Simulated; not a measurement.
# A scaling study of G0W0 on Sr2H3I (P-3m1), part 2 of 2

How does the cost of G0W0 grow with the cell? The test case is Sr2H3I (P-3m1).

G0W0 on LDA, plane waves, PAW. Known limits of the many-body steps: not at the basis limit; no spin-orbit coupling; coarse k mesh.

So far. Step 7 (8 threads, 6×6×2 mesh): Against the run with 6×6×2 mesh, 126 empty bands, screening to 60 eV, the gap moves by +0.000 eV. Step 8 (12 atoms (1×2×1 cells), 6×3×2 mesh): The gap on the mesh goes from 1.75 eV to 3.48 eV, a correction of +1.72 eV. Between the two edge states, bare exchange in place of the xc potential would open the gap by 7.30 eV, and correlation takes back 5.58 eV.

### Step 9. 24 atoms (2×2×1 cells), 3×3×2 mesh

Contents of input.yaml:

```yaml
crystal:
  lattice:
    - [8.4854575342, 0.0, 0.0]
    - [-4.242728767, 7.3486217874, 0.0]
    - [0.0, 0.0, 7.68274743]
  atoms:
    - { symbol: Sr, position: [0.333333335, 0.166666665, 0.67865529] }
    - { symbol: Sr, position: [0.166666665, 0.333333335, 0.32134471] }
    - { symbol: H, position: [0.0, 0.0, 0.5] }
    - { symbol: H, position: [0.333333335, 0.166666665, 0.3572515] }
    - { symbol: H, position: [0.166666665, 0.333333335, 0.6427485] }
    - { symbol: I, position: [0.0, 0.0, 0.0] }
    - { symbol: Sr, position: [0.333333335, 0.666666665, 0.67865529] }
    - { symbol: Sr, position: [0.166666665, 0.833333335, 0.32134471] }
    - { symbol: H, position: [0.0, 0.5, 0.5] }
    - { symbol: H, position: [0.333333335, 0.666666665, 0.3572515] }
    - { symbol: H, position: [0.166666665, 0.833333335, 0.6427485] }
    - { symbol: I, position: [0.0, 0.5, 0.0] }
    - { symbol: Sr, position: [0.833333335, 0.166666665, 0.67865529] }
    - { symbol: Sr, position: [0.666666665, 0.333333335, 0.32134471] }
    - { symbol: H, position: [0.5, 0.0, 0.5] }
    - { symbol: H, position: [0.833333335, 0.166666665, 0.3572515] }
    - { symbol: H, position: [0.666666665, 0.333333335, 0.6427485] }
    - { symbol: I, position: [0.5, 0.0, 0.0] }
    - { symbol: Sr, position: [0.833333335, 0.666666665, 0.67865529] }
    - { symbol: Sr, position: [0.666666665, 0.833333335, 0.32134471] }
    - { symbol: H, position: [0.5, 0.5, 0.5] }
    - { symbol: H, position: [0.833333335, 0.666666665, 0.3572515] }
    - { symbol: H, position: [0.666666665, 0.833333335, 0.6427485] }
    - { symbol: I, position: [0.5, 0.5, 0.0] }
kpoints:
  mp_grid: { grid: [3, 3, 2] }
hamiltonian:
  xc: lda
scf:
  occupations: { method: fixed }
gw:
  n_empty_bands: 504
  ecut_chi: 60.0
  qp_bands: [v1, c1]
  qp_kpoints: band_edges
  screening: { model: contour_deformation }
```

The run is started by

```console
$ dft run input.yaml --threads 16 --pin off --max-ram 36864MiB --backend cpu --events-out ev --progress --plain --runs-dir out
```

Numbers of over 12 decimals in the logs are rounded to 6 here.

Log:

```text
[...]
Crystal: 24 atoms, lattice volume = 479.069 Å³
Basis set: ecut = 420 eV, 9391 PW (Γ)
Bands: 104, of which v1, the nominal top of the filled ones, is band 80 counted from 1 (79 counted from 0)
Symmetry: 48 space group operations
[...]
k-points: 6 of 18
[...]
3    80      6.1095   -13.0486     1.6867   -10.7059  0.7683     5.4471     5.4536  root
     3    81      8.9802    -5.7550    -3.8967   -10.6281  0.8034     9.9715     9.9565  root
     4    80      5.4221   -13.7060     2.0346   -10.9706  0.7606     4.7124     4.7214  root
     4    81      8.9219    -5.4310    -3.8621   -10.2504  0.8056     9.8931     9.8793  root
     5    80      5.2910   -13.4211     2.0659   -10.6483  0.7571     4.5743     4.5841  root
     5    81      8.8095    -5.7368    -3.8917   -10.6273  0.8040     9.8235     9.8082  root
[key lines of the parts left out:]
SCF converged after 7 iterations
Free energy (F): -57187.479713 eV
Fermi energy:    7.055890 eV
```

Run time: 73 s. Hardware: 16 threads of Arm Neoverse V2, shared host; peak memory 6.7 GiB.

Numbers from this step:

- bands summed: 584
- RPA ε∞ on this mesh (eigenvalues): 4.394, 4.709, 4.709
- plane waves in the screening matrix: 501
- G0W0 gap on the mesh: 3.477 eV
- k of the valence top: 0, 0, -0.5
- k of the conduction bottom: 0.3333, 0.3333, -0.5
- starting gap on the mesh: 1.754 eV
- least direct G0W0 gap on the computed points: 3.529 eV

The gap on the mesh goes from 1.75 eV to 3.48 eV, a correction of +1.72 eV. Between the two edge states, bare exchange in place of the xc potential would open the gap by 7.30 eV, and correlation takes back 5.58 eV.

### Step 10. 48 atoms (2×2×2 cells), 3×3×1 mesh

Contents of input.yaml:

```yaml
crystal:
  lattice:
    - [8.4854575342, 0.0, 0.0]
    - [-4.242728767, 7.3486217874, 0.0]
    - [0.0, 0.0, 15.36549486]
  atoms:
    - { symbol: Sr, position: [0.333333335, 0.166666665, 0.339327645] }
    - { symbol: Sr, position: [0.166666665, 0.333333335, 0.160672355] }
    - { symbol: H, position: [0.0, 0.0, 0.25] }
    - { symbol: H, position: [0.333333335, 0.166666665, 0.17862575] }
    - { symbol: H, position: [0.166666665, 0.333333335, 0.32137425] }
    - { symbol: I, position: [0.0, 0.0, 0.0] }
    - { symbol: Sr, position: [0.333333335, 0.166666665, 0.839327645] }
    - { symbol: Sr, position: [0.166666665, 0.333333335, 0.660672355] }
    - { symbol: H, position: [0.0, 0.0, 0.75] }
    - { symbol: H, position: [0.333333335, 0.166666665, 0.67862575] }
    - { symbol: H, position: [0.166666665, 0.333333335, 0.82137425] }
    - { symbol: I, position: [0.0, 0.0, 0.5] }
    - { symbol: Sr, position: [0.333333335, 0.666666665, 0.339327645] }
    - { symbol: Sr, position: [0.166666665, 0.833333335, 0.160672355] }
    - { symbol: H, position: [0.0, 0.5, 0.25] }
    - { symbol: H, position: [0.333333335, 0.666666665, 0.17862575] }
    - { symbol: H, position: [0.166666665, 0.833333335, 0.32137425] }
    - { symbol: I, position: [0.0, 0.5, 0.0] }
    - { symbol: Sr, position: [0.333333335, 0.666666665, 0.839327645] }
    - { symbol: Sr, position: [0.166666665, 0.833333335, 0.660672355] }
    - { symbol: H, position: [0.0, 0.5, 0.75] }
    - { symbol: H, position: [0.333333335, 0.666666665, 0.67862575] }
    - { symbol: H, position: [0.166666665, 0.833333335, 0.82137425] }
    - { symbol: I, position: [0.0, 0.5, 0.5] }
    - { symbol: Sr, position: [0.833333335, 0.166666665, 0.339327645] }
    - { symbol: Sr, position: [0.666666665, 0.333333335, 0.160672355] }
    - { symbol: H, position: [0.5, 0.0, 0.25] }
    - { symbol: H, position: [0.833333335, 0.166666665, 0.17862575] }
    - { symbol: H, position: [0.666666665, 0.333333335, 0.32137425] }
    - { symbol: I, position: [0.5, 0.0, 0.0] }
    - { symbol: Sr, position: [0.833333335, 0.166666665, 0.839327645] }
    - { symbol: Sr, position: [0.666666665, 0.333333335, 0.660672355] }
    - { symbol: H, position: [0.5, 0.0, 0.75] }
    - { symbol: H, position: [0.833333335, 0.166666665, 0.67862575] }
    - { symbol: H, position: [0.666666665, 0.333333335, 0.82137425] }
    - { symbol: I, position: [0.5, 0.0, 0.5] }
    - { symbol: Sr, position: [0.833333335, 0.666666665, 0.339327645] }
    - { symbol: Sr, position: [0.666666665, 0.833333335, 0.160672355] }
    - { symbol: H, position: [0.5, 0.5, 0.25] }
    - { symbol: H, position: [0.833333335, 0.666666665, 0.17862575] }
    - { symbol: H, position: [0.666666665, 0.833333335, 0.32137425] }
    - { symbol: I, position: [0.5, 0.5, 0.0] }
    - { symbol: Sr, position: [0.833333335, 0.666666665, 0.839327645] }
    - { symbol: Sr, position: [0.666666665, 0.833333335, 0.660672355] }
    - { symbol: H, position: [0.5, 0.5, 0.75] }
    - { symbol: H, position: [0.833333335, 0.666666665, 0.67862575] }
    - { symbol: H, position: [0.666666665, 0.833333335, 0.82137425] }
    - { symbol: I, position: [0.5, 0.5, 0.5] }
kpoints:
  mp_grid: { grid: [3, 3, 1] }
hamiltonian:
  xc: lda
scf:
  occupations: { method: fixed }
gw:
  n_empty_bands: 1008
  ecut_chi: 60.0
  qp_bands: [v1, c1]
  qp_kpoints: band_edges
  screening: { model: contour_deformation }
```

Log:

```text
[...]
Crystal: 48 atoms, lattice volume = 958.137 Å³
Basis set: ecut = 420 eV, 18813 PW (Γ)
Bands: 208, of which v1, the nominal top of the filled ones, is band 160 counted from 1 (159 counted from 0)
Symmetry: 96 space group operations
[...]
k-points: 3 of 9
[...]
0   160      7.0559   -13.4630     1.6857   -11.0526  0.7729     6.3245     6.3312  root
     0   161      8.9493    -5.2617    -3.7294    -9.9017  0.8104     9.8718     9.8599  root
     1   160      6.2126   -13.3339     1.7047   -10.9741  0.7693     5.5512     5.5575  root
     1   161      8.9802    -5.7550    -3.8967   -10.6281  0.8034     9.9716     9.9566  root
     2   160      5.4221   -13.7060     2.0347   -10.9706  0.7606     4.7125     4.7214  root
     2   161      8.8095    -5.7368    -3.8917   -10.6273  0.8040     9.8236     9.8083  root
[key lines of the parts left out:]
SCF converged after 7 iterations
Free energy (F): -114374.959425 eV
Fermi energy:    7.055888 eV
```

The job ended after 3.8 min (16 threads; peak memory 15 GiB).

This step gave:

- bands summed: 1168
- RPA ε∞ on this mesh (eigenvalues): 4.394, 4.709, 4.709
- plane waves in the screening matrix: 1027
- G0W0 gap on the mesh: 3.477 eV
- k of the valence top: 0, 0, 0
- k of the conduction bottom: 0.3333, 0.3333, 0
- starting gap on the mesh: 1.754 eV
- least direct G0W0 gap on the computed points: 3.529 eV

The gap on the mesh goes from 1.75 eV to 3.48 eV, a correction of +1.72 eV. Between the two edge states, bare exchange in place of the xc potential would open the gap by 7.30 eV, and correlation takes back 5.58 eV.

### Step 11. The runs together

A supercell on the folded mesh samples the same points as the primitive cell, so the gap should stay. Times are wall times on shared hardware, named with each run.

```csv
run,mesh,irreducible k,bands,screening plane waves,threads,gap (eV),time,CPU time,host memory (GiB)
6 atoms (1×1×1 cells),6×6×2,14,146,135,16,3.478,11 s,2 min,1.1
no symmetry,6×6×2,40,146,135,16,3.478,60 s,12 min,2.1
1 thread,6×6×2,14,146,135,1,3.478,69 s,69 s,0.40
2 threads,6×6×2,14,146,135,2,3.478,36 s,71 s,0.44
4 threads,6×6×2,14,146,135,4,3.478,21 s,76 s,0.55
8 threads,6×6×2,14,146,135,8,3.478,12 s,84 s,0.76
12 atoms (1×2×1 cells),6×3×2,16,292,257,16,3.477,49 s,11 min,4.0
24 atoms (2×2×1 cells),3×3×2,6,584,501,16,3.477,73 s,17 min,6.7
48 atoms (2×2×2 cells),3×3×1,3,1168,1027,16,3.477,3.8 min,51 min,15
```

### Step 12. Outcome

```
6 atoms (1×1×1 cells)  : 11 s, gap 3.48 eV
no symmetry            : 60 s, gap 3.48 eV
1 thread               : 69 s, gap 3.48 eV
2 threads              : 36 s, gap 3.48 eV
4 threads              : 21 s, gap 3.48 eV
8 threads              : 12 s, gap 3.48 eV
12 atoms (1×2×1 cells) : 49 s, gap 3.48 eV
24 atoms (2×2×1 cells) : 73 s, gap 3.48 eV
48 atoms (2×2×2 cells) : 3.8 min, gap 3.48 eV
```

What this shows: From 6 to 48 atoms the gap stays within 0.000 eV, while the time grows 21-fold. Over the last step it grows as about the power 1.6 of the size; fewer k points offset part of the fourth-power cost of the screening. Without symmetry the mesh holds 40 points in place of 14, the run takes 5.7 times as long and the gap changes by +0.000 eV. Going from 1 to 16 threads speeds the run 6.5-fold, an efficiency of about 40 %. The host was shared, so single times are good to a factor of about two.

[Paths, hosts, dates, memory and timing lines, banners, echoed tables and standing remarks are left out of the program output.]

[Logs are printed without paths, hosts, clocks, repeated set-up lines and the standing remarks that a program may print on its own settings, such as how far it seeks lower states.]

[Runs of the session that timed out or met a known fault of the program may be left out.]

[Cells called generated may have been cut or substituted from an entry of the Crystallography Open Database or the Materials Project.]

[Hosts, paths, dates, database ids (printed as entryN), source tags and the programs' standing remarks are cut or masked in the printed files.]
